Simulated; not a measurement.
# Glassy 68P2O5-32BaO (mol %) (151 atoms): where an added charge goes

Does an extra electron or hole in glassy 68P2O5-32BaO (mol %) (151 atoms) stay spread out, or do the atoms trap it?

Main program and level: unnamed code; Kohn-Sham DFT, LDA, PAW (set soft_2), plane waves.

### Step 1. The structure

The cell holds 151 atoms: 38 P, 9 Ba and 104 O. Its edges and angles: a = 12.995 Å, b = 12.995 Å, c = 12.995 Å, α = 90.0°, β = 90.0°, γ = 90.0°. 151 atoms (38 P, 9 Ba, 104 O) placed at random at 3.01 g/cm³, melted at 4000 K for 10 ps at fixed volume with the Morse and Coulomb pair potential with partial charges (Pedone, Malavasi, Menziani, Cormack and Segre, J. Phys. Chem. B 110, 11780 (2006)). Quenched from 4000 K to 300 K at 50 K/ps and fixed volume, held 10 ps at zero pressure.

Limits known from the start: The quench rate of 50 K/ps far exceeds what a furnace or splat quench reaches, so expect more defects and frozen-in strain than in a real sample. The network of bonds at the start is that of the classical potential that made the cell, and needn't be the one that DFT or experiment would give. Sampling is at Γ alone, for a cell whose shortest periodic width is 13 Å. The levels lack spin–orbit coupling, which is large for the heavy elements here.

### Step 2. Single point at the start

A single point comes first, to see the forces before anything moves.

The input, input.yaml:

```yaml
crystal:
  lattice:
    - [12.99546, 0.0, 0.0]
    - [0.0, 12.99546, 0.0]
    - [0.0, 0.0, 12.99546]
  atoms:
    - { symbol: P, position: [0.57556, 0.23735, 0.92724] }
    - { symbol: P, position: [0.90052, 0.33146, 0.71678] }
    - { symbol: P, position: [0.52956, 0.84436, 0.15878] }
    - { symbol: P, position: [0.91416, 0.85285, 0.03333] }
    - { symbol: P, position: [0.87978, 0.39511, 0.10196] }
    - { symbol: P, position: [0.21746, 0.31329, 0.81279] }
    - { symbol: P, position: [0.34512, 0.39932, 0.19159] }
    - { symbol: P, position: [0.69928, 0.75754, 0.02759] }
    - { symbol: P, position: [0.35566, 0.10742, 0.16165] }
    - { symbol: P, position: [0.07477, 0.49808, 0.73439] }
    - { symbol: P, position: [0.01788, 0.83503, 0.82065] }
    - { symbol: P, position: [0.17164, 0.47204, 0.50117] }
    - { symbol: P, position: [0.77535, 0.01818, 0.79288] }
    - { symbol: P, position: [0.82095, 0.66544, 0.322] }
    - { symbol: P, position: [0.39079, 0.44288, 0.57328] }
    - { symbol: P, position: [0.24021, 0.94211, 0.05021] }
    - { symbol: P, position: [0.12916, 0.94439, 0.33732] }
    - { symbol: P, position: [0.58767, 0.88063, 0.85662] }
    - { symbol: P, position: [0.46805, 0.75123, 0.3708] }
    - { symbol: P, position: [0.77151, 0.88737, 0.3755] }
    - { symbol: P, position: [0.37405, 0.9625, 0.84899] }
    - { symbol: P, position: [0.68115, 0.40451, 0.80263] }
    - { symbol: P, position: [0.82876, 0.24006, 0.42218] }
    - { symbol: P, position: [0.84641, 0.47151, 0.46243] }
    - { symbol: P, position: [0.68938, 0.51687, 0.0136] }
    - { symbol: P, position: [0.70815, 0.70044, 0.64093] }
    - { symbol: P, position: [0.02345, 0.52947, 0.97896] }
    - { symbol: P, position: [0.56739, 0.94559, 0.49126] }
    - { symbol: P, position: [0.06693, 0.25982, 0.45547] }
    - { symbol: P, position: [0.94825, 0.69126, 0.64492] }
    - { symbol: P, position: [0.39879, 0.86846, 0.62925] }
    - { symbol: P, position: [0.5734, 0.56725, 0.4844] }
    [... 113 atom lines left out ...]
    - { symbol: O, position: [0.96186, 0.45674, 0.44464] }
    - { symbol: O, position: [0.15328, 0.40852, 0.77966] }
    - { symbol: O, position: [0.50211, 0.79218, 0.26611] }
    - { symbol: O, position: [0.24953, 0.14727, 0.20893] }
    - { symbol: O, position: [0.60944, 0.45188, 0.72775] }
    - { symbol: O, position: [0.65378, 0.20676, 0.63613] }
kpoints:
  mp_grid: { grid: [1, 1, 1] }
hamiltonian:
  xc: lda
scf:
  occupations: { method: fixed }
output:
  forces: true
```

Started as:

```
$ dft run input.yaml --threads 8 --pin off --max-ram 15872MiB --backend cpu --events-out ev --progress --plain --runs-dir out
```

Output:

```text
Engine: dft, aarch64-unknown-linux-gnu
Pseudopotentials: kind: paw
Pseudopotential: P, paw, valence charge 5, recommended cutoff 420 eV (normal), P.paw
Pseudopotential: Ba, paw, valence charge 10, recommended cutoff 420 eV (normal), Ba.paw
Pseudopotential: O, paw, valence charge 6, recommended cutoff 420 eV (normal), O.paw
[... 3 lines on functional and potentials left out ...]
Crystal: 151 atoms, lattice volume = 2194.699 Å³
Basis set: ecut = 420 eV, 42931 PW (Γ)
Bands: 603, of which v1, the nominal top of the filled ones, is band 452 counted from 1 (451 counted from 0)
Symmetry: 1 space group operations
Space group: P1 (ITA 1), of the structure as read, at distance tolerance 1.3e-4 Å
k-points: 1
[... 10 lines on functional and potentials left out ...]
Initial density: superposition of atomic densities (neutral atoms: chi_scale 0, normalization atom), corrected by the library's trained network
Initial wavefunctions: pseudopotential atomic-orbital guess
Functional: x = slater, c = lda
SCF iter   1: F=—  HF=-137405.880700 eV  |F-HF|=—  |Δ(HF+E_count)|=         —  Δρ=1.20e-2  dr2=3.01e0  ethr=1.77e-3  ⟨swp⟩=8.0  Hψ=2249  notcnv=0  defer=149
preconditioner: auto → Resta (q_TF=auto, 2.353 Å⁻¹)  ε∞=3.2  [insulator: Δε(μ)=2.336 eV  Ē_g=15.906 eV  n_scr=460 (ndim 8)  ℏωp=23.7 eV  f_vac=0.163  ε∞_Penn≈3.2]
SCF iter   2: F=—  HF=-137405.044639 eV  |F-HF|=—  |Δ(HF+E_count)|=   8.36e-1  Δρ=3.72e-3  dr2=2.81e-1  ethr=3.33e-4  ⟨swp⟩=3.0  Hψ=954  notcnv=0  defer=149
SCF iter   3: F=—  HF=-137404.974998 eV  |F-HF|=—  |Δ(HF+E_count)|=   6.96e-2  Δρ=1.93e-3  dr2=1.08e-1  ethr=3.11e-5  ⟨swp⟩=4.0  Hψ=717  notcnv=0  defer=141
automatic band count: iteration 3 solves 595 bands in place of 603: the levels show a gap, and the empty bands left out lie too high to hold charge; the band table lists the bands solved (type scf.n_extra_bands for more)
SCF iter   4: F=—  HF=-137404.947073 eV  |F-HF|=—  |Δ(HF+E_count)|=   2.79e-2  Δρ=1.25e-3  dr2=3.02e-2  ethr=1.19e-5  ⟨swp⟩=4.0  Hψ=960  notcnv=0  defer=141
SCF iter   5: F=—  HF=-137404.940206 eV  |F-HF|=—  |Δ(HF+E_count)|=   6.87e-3  Δρ=3.05e-4  dr2=2.03e-3  ethr=3.34e-6  ⟨swp⟩=3.0  Hψ=968  notcnv=0  defer=141
SCF iter   6: F=—  HF=-137404.940269 eV  |F-HF|=—  |Δ(HF+E_count)|=   6.22e-5  Δρ=1.66e-4  dr2=5.16e-4  ethr=2.25e-7  ⟨swp⟩=3.0  Hψ=1095  notcnv=0  defer=141
SCF iter   7: F=—  HF=-137404.940200 eV  |F-HF|=—  |Δ(HF+E_count)|=   6.87e-5  Δρ=4.83e-5  dr2=5.23e-5  ethr=5.71e-8  ⟨swp⟩=3.0  Hψ=945  notcnv=0  defer=141
SCF iter   8: F=—  HF=-137404.940815 eV  |F-HF|=—  |Δ(HF+E_count)|=   6.15e-4  Δρ=1.84e-5  dr2=8.26e-6  ethr=5.79e-9  ⟨swp⟩=3.0  Hψ=1161  notcnv=0  defer=141
SCF iter   9: F=—  HF=-137404.940817 eV  |F-HF|=—  |Δ(HF+E_count)|=   2.62e-6  Δρ=9.56e-6  dr2=1.98e-6  ethr=9.14e-10  ⟨swp⟩=3.0  Hψ=920  notcnv=0  defer=141
SCF iter  10: F=—  HF=-137404.940818 eV  |F-HF|=—  |Δ(HF+E_count)|=   2.03e-7  Δρ=3.41e-6  dr2=2.91e-7  ethr=2.19e-10  ⟨swp⟩=3.0  Hψ=951  notcnv=0  defer=141
SCF iter  11: F=-137404.940818 eV  HF=-137404.940818 eV  |F-HF|=3.97e-8  |Δ(HF+E_count)|=   1.65e-7  Δρ=2.16e-6  dr2=9.15e-8  ethr=1.11e-11  ⟨swp⟩=6.0  Hψ=1985  notcnv=0
SCF 1 converged in 11 iterations: F = -137404.940818 eV  dr2 = 9.15e-8
  greatest PAW one-centre occupation: 0.955 electrons in one spin orbital (limit 2), on the Ba atom at site 38 (counted from 0), in its partial waves of l = 0
SCF converged after 11 iterations
Free energy (F): -137404.940818 eV
Harris-Foulkes:  -137404.940818 eV  (|F-HF|=3.97e-8)
Internal energy: -137404.940818 eV  (E = F + TS)
E sigma→0 (E₀):  -137404.940818 eV
Fermi energy:    4.069181 eV
--- Per-component energies (eV) ---
  E_band       = -4798.851059
  E_kinetic    = 22862.028203
  E_local      = -63340.540012  (includes V_loc(G=0)·N_el)
  E_nonlocal   = 6953.770737
  E_hartree    = 23297.675292
  E_xc         = -11404.480479
  E_vxc        = -13284.894972  (∫ρ·V_xc dr)
  E_paw        = -81420.023028  (= ΣΔE_a)
  E_vpaw       = -4584.829930  (= ΣTr[D̂ρ^β])
  E_aug_tail   = 0.267897  (compensation charges beyond the density's cutoff)
  E_ewald      = -34370.721259
  E_core_change = 17.081832  (= ΣΔE_core)
  E_smearing   = -0.000000  (= −TS)
  E_closure    = -0.000000  (closes the sum)
  Σ components = -137404.940818   (vs F -137404.940818, Δ=0.00e0)
--- Forces (eV/Å), atoms counted from 1 ---
  atom   1  P      0.89245556    -1.11070988     1.01849469
  atom   2  P     -1.07149110    -1.37798512    -1.49006398
  atom   3  P     -3.37492383     2.08286264    -1.27523213
  atom   4  P      1.38676192     2.60994051    -0.27283531
  atom   5  P     -1.21335623     0.15914708    -1.21691525
  atom   6  P     -2.41026958    -1.18905718    -0.01546159
  atom   7  P      0.52797210     0.40995376     3.07255116
  atom   8  P     -2.66786701    -0.48164672     0.70365248
  atom   9  P     -0.07009959     1.84959169    -1.51426455
  atom  10  P      0.50987538     0.45096233     2.21307185
  atom  11  P      4.10683610    -1.34223088    -1.63871825
  atom  12  P     -1.62601029     0.76741156     2.86336799
  atom  13  P      2.35828871    -0.93191275     5.00548197
  atom  14  P     -2.90454782     2.02516898    -3.47225677
[...]
atom 150  O      0.56585221     0.13930812     0.80010442
  atom 151  O      0.15209889    -0.64264168    -0.71344202
  max |Σ_I F_I| component: 1.35e-4 eV/Å
```

Elapsed: 23 s, on 8 threads of Arm Neoverse V2, shared host; peak memory 2.9 GiB; 2.9 min of CPU time.

The column dr2 measures how far the density is from self-consistency, as an energy; F and HF (Harris–Foulkes) agree once it is small.

The r.m.s. force at the start is 1.5 eV/Å.

### Step 3. Relaxation

With the cell held, the atoms are moved downhill towards a nearby minimum.

The input, input.yaml:

```yaml
crystal:
  lattice:
    - [12.99546, 0.0, 0.0]
    - [0.0, 12.99546, 0.0]
    - [0.0, 0.0, 12.99546]
  atoms:
    [... the 151 atom lines of step 2 ...]
kpoints:
  mp_grid: { grid: [1, 1, 1] }
hamiltonian:
  xc: lda
scf:
  occupations: { method: fixed }
output:
  forces: true
relax:
  f_tol: 0.05
  max_steps: 120
```

Output:

```text
[...]
Pseudopotentials: kind: paw
Pseudopotential: P, paw, valence charge 5, recommended cutoff 420 eV (normal), P.paw
Pseudopotential: Ba, paw, valence charge 10, recommended cutoff 420 eV (normal), Ba.paw
Pseudopotential: O, paw, valence charge 6, recommended cutoff 420 eV (normal), O.paw
[... 3 lines on functional and potentials left out ...]
Crystal: 151 atoms, lattice volume = 2194.699 Å³
Basis set: ecut = 420 eV, 42931 PW (Γ)
Bands: 603, of which v1, the nominal top of the filled ones, is band 452 counted from 1 (451 counted from 0)
Symmetry: 1 space group operations
Space group: P1 (ITA 1), of the structure as read, at distance tolerance 1.3e-4 Å
k-points: 1
[... 10 lines on functional and potentials left out ...]
Initial density: superposition of atomic densities (neutral atoms: chi_scale 0, normalization atom), corrected by the library's trained network
Initial wavefunctions: pseudopotential atomic-orbital guess
[...]
SCF iter   1: F=—  HF=-137405.880707 eV  |F-HF|=—  |Δ(HF+E_count)|=         —  Δρ=1.20e-2  dr2=3.01e0  ethr=1.77e-3  ⟨swp⟩=8.0  Hψ=2249  notcnv=0  defer=149
preconditioner: auto → Resta (q_TF=auto, 2.353 Å⁻¹)  ε∞=3.2  [insulator: Δε(μ)=2.336 eV  Ē_g=15.906 eV  n_scr=460 (ndim 8)  ℏωp=23.7 eV  f_vac=0.163  ε∞_Penn≈3.2]
SCF iter   2: F=—  HF=-137405.044622 eV  |F-HF|=—  |Δ(HF+E_count)|=   8.36e-1  Δρ=3.72e-3  dr2=2.81e-1  ethr=3.33e-4  ⟨swp⟩=3.0  Hψ=954  notcnv=0  defer=149
SCF iter   3: F=—  HF=-137404.974984 eV  |F-HF|=—  |Δ(HF+E_count)|=   6.96e-2  Δρ=1.93e-3  dr2=1.08e-1  ethr=3.11e-5  ⟨swp⟩=4.0  Hψ=717  notcnv=0  defer=141
automatic band count: iteration 3 solves 595 bands in place of 603: the levels show a gap, and the empty bands left out lie too high to hold charge; the band table lists the bands solved (type scf.n_extra_bands for more)
SCF iter   4: F=—  HF=-137404.947034 eV  |F-HF|=—  |Δ(HF+E_count)|=   2.79e-2  Δρ=1.25e-3  dr2=3.02e-2  ethr=1.19e-5  ⟨swp⟩=4.0  Hψ=960  notcnv=0  defer=141
SCF iter   5: F=—  HF=-137404.940818 eV  |F-HF|=—  |Δ(HF+E_count)|=   6.22e-3  Δρ=3.05e-4  dr2=2.03e-3  ethr=3.34e-6  ⟨swp⟩=3.0  Hψ=968  notcnv=0  defer=141
SCF iter   6: F=—  HF=-137404.940880 eV  |F-HF|=—  |Δ(HF+E_count)|=   6.15e-5  Δρ=1.66e-4  dr2=5.16e-4  ethr=2.25e-7  ⟨swp⟩=3.0  Hψ=1095  notcnv=0  defer=141
SCF iter   7: F=-137404.940799 eV  HF=-137404.940804 eV  |F-HF|=4.68e-6  |Δ(HF+E_count)|=   7.56e-5  Δρ=4.78e-5  dr2=5.17e-5  ethr=6.91e-9  ⟨swp⟩=4.0  Hψ=2464  notcnv=0
SCF 1 converged in 7 iterations: F = -137404.940799 eV  dr2 = 5.17e-5
[...]
relax step   1: F+E_penalty+E_count = -137404.94079946 eV  Δ(F+E_penalty+E_count) = +0.000e0 eV  max|allowed force component| = 5.946e0 eV/Å  Δτ_max = 0.0000 Å  (7 SCF iters, dr2 threshold 6.25e-5 eV, accepted)
[...]
relax step   5: F+E_penalty+E_count = -137419.48003558 eV  Δ(F+E_penalty+E_count) = -1.297e0 eV  max|allowed force component| = 8.823e-1 eV/Å  Δτ_max = 0.1992 Å  (7 SCF iters, dr2 threshold 9.73e-5 eV, accepted)
relax step  10: F+E_penalty+E_count = -137421.80436744 eV  Δ(F+E_penalty+E_count) = -3.265e-1 eV  max|allowed force component| = 6.299e-1 eV/Å  Δτ_max = 0.1922 Å  (6 SCF iters, dr2 threshold 1.00e-4 eV, accepted)
relax step  15: F+E_penalty+E_count = -137423.20108461 eV  Δ(F+E_penalty+E_count) = -2.563e-1 eV  max|allowed force component| = 2.123e-1 eV/Å  Δτ_max = 0.2000 Å  (7 SCF iters, dr2 threshold 1.00e-4 eV, accepted)
relax step  20: F+E_penalty+E_count = -137423.65709813 eV  Δ(F+E_penalty+E_count) = -8.084e-2 eV  max|allowed force component| = 6.458e-1 eV/Å  Δτ_max = 0.1979 Å  (7 SCF iters, dr2 threshold 2.07e-5 eV, accepted)
relax step  25: F+E_penalty+E_count = -137423.91892638 eV  Δ(F+E_penalty+E_count) = -3.600e-2 eV  max|allowed force component| = 2.450e-1 eV/Å  Δτ_max = 0.0966 Å  (7 SCF iters, dr2 threshold 1.23e-5 eV, accepted)
relax step  30: F+E_penalty+E_count = -137424.02020395 eV  Δ(F+E_penalty+E_count) = -1.271e-2 eV  max|allowed force component| = 2.080e-1 eV/Å  Δτ_max = 0.1041 Å  (6 SCF iters, dr2 threshold 1.68e-5 eV, accepted)
relax step  35: F+E_penalty+E_count = -137424.06302434 eV  Δ(F+E_penalty+E_count) = -4.925e-3 eV  max|allowed force component| = 6.282e-2 eV/Å  Δτ_max = 0.0639 Å  (8 SCF iters, accepted)
relax step  40: F+E_penalty+E_count = -137424.08824807 eV  Δ(F+E_penalty+E_count) = -5.316e-3 eV  max|allowed force component| = 5.635e-1 eV/Å  Δτ_max = 0.1949 Å  (7 SCF iters, dr2 threshold 9.57e-6 eV, accepted)
relax step  45: F+E_penalty+E_count = -137424.16690564 eV  Δ(F+E_penalty+E_count) = -1.077e-2 eV  max|allowed force component| = 9.826e-2 eV/Å  Δτ_max = 0.0208 Å  (6 SCF iters, dr2 threshold 6.10e-6 eV, accepted)
relax step  50: F+E_penalty+E_count = -137424.22676460 eV  Δ(F+E_penalty+E_count) = -1.871e-2 eV  max|allowed force component| = 1.486e-1 eV/Å  Δτ_max = 0.1088 Å  (6 SCF iters, dr2 threshold 2.60e-5 eV, accepted)
relax step  55: F+E_penalty+E_count = -137424.31100622 eV  Δ(F+E_penalty+E_count) = -1.566e-2 eV  max|allowed force component| = 1.213e-1 eV/Å  Δτ_max = 0.0607 Å  (5 SCF iters, dr2 threshold 6.67e-5 eV, accepted)
[...]
Step cancelled. What follows is not a result of the run: it is the report of the last solve that finished, which converged after 5 SCF iterations.
Free energy (F): -137424.311006 eV
Harris-Foulkes:  -137424.311030 eV  (|F-HF|=2.39e-5)
Internal energy: -137424.311006 eV  (E = F + TS)
E sigma→0 (E₀):  -137424.311006 eV
Fermi energy:    3.683414 eV
--- Per-component energies (eV) ---
[...]
Σ components = -137424.311006   (vs F -137424.311006, Δ=0.00e0)
--- Forces (eV/Å), atoms counted from 1 ---
  atom   1  P     -0.04044123     0.00305209    -0.01193055
  atom   2  P      0.00927543    -0.05370144     0.08136849
  atom   3  P     -0.00506413     0.04195448    -0.03315785
  atom   4  P     -0.01317902    -0.02404522     0.01546325
[...]
atom 151  O      0.03003418    -0.01088157    -0.02010875
  max |Σ_I F_I| component: 2.73e-3 eV/Å
End of that report.
Error: SIGTERM received: cancelled by the caller after 8 completed SCF iterations
```

Elapsed: 14 min, on 8 threads; peak memory 2.9 GiB.

The relaxation was stopped at its limit after 55 steps, 19.4 eV below its start, with a largest force component of 0.12 eV/Å.

(Part 1 of 3 ends here.)

[Logs are printed without paths, hosts, clocks, repeated set-up lines and the standing remarks that a program may print on its own settings, such as how far it seeks lower states.]

[Hosts, paths, dates, database ids (printed as entryN), source tags and the programs' standing remarks are cut or masked in the printed files.]
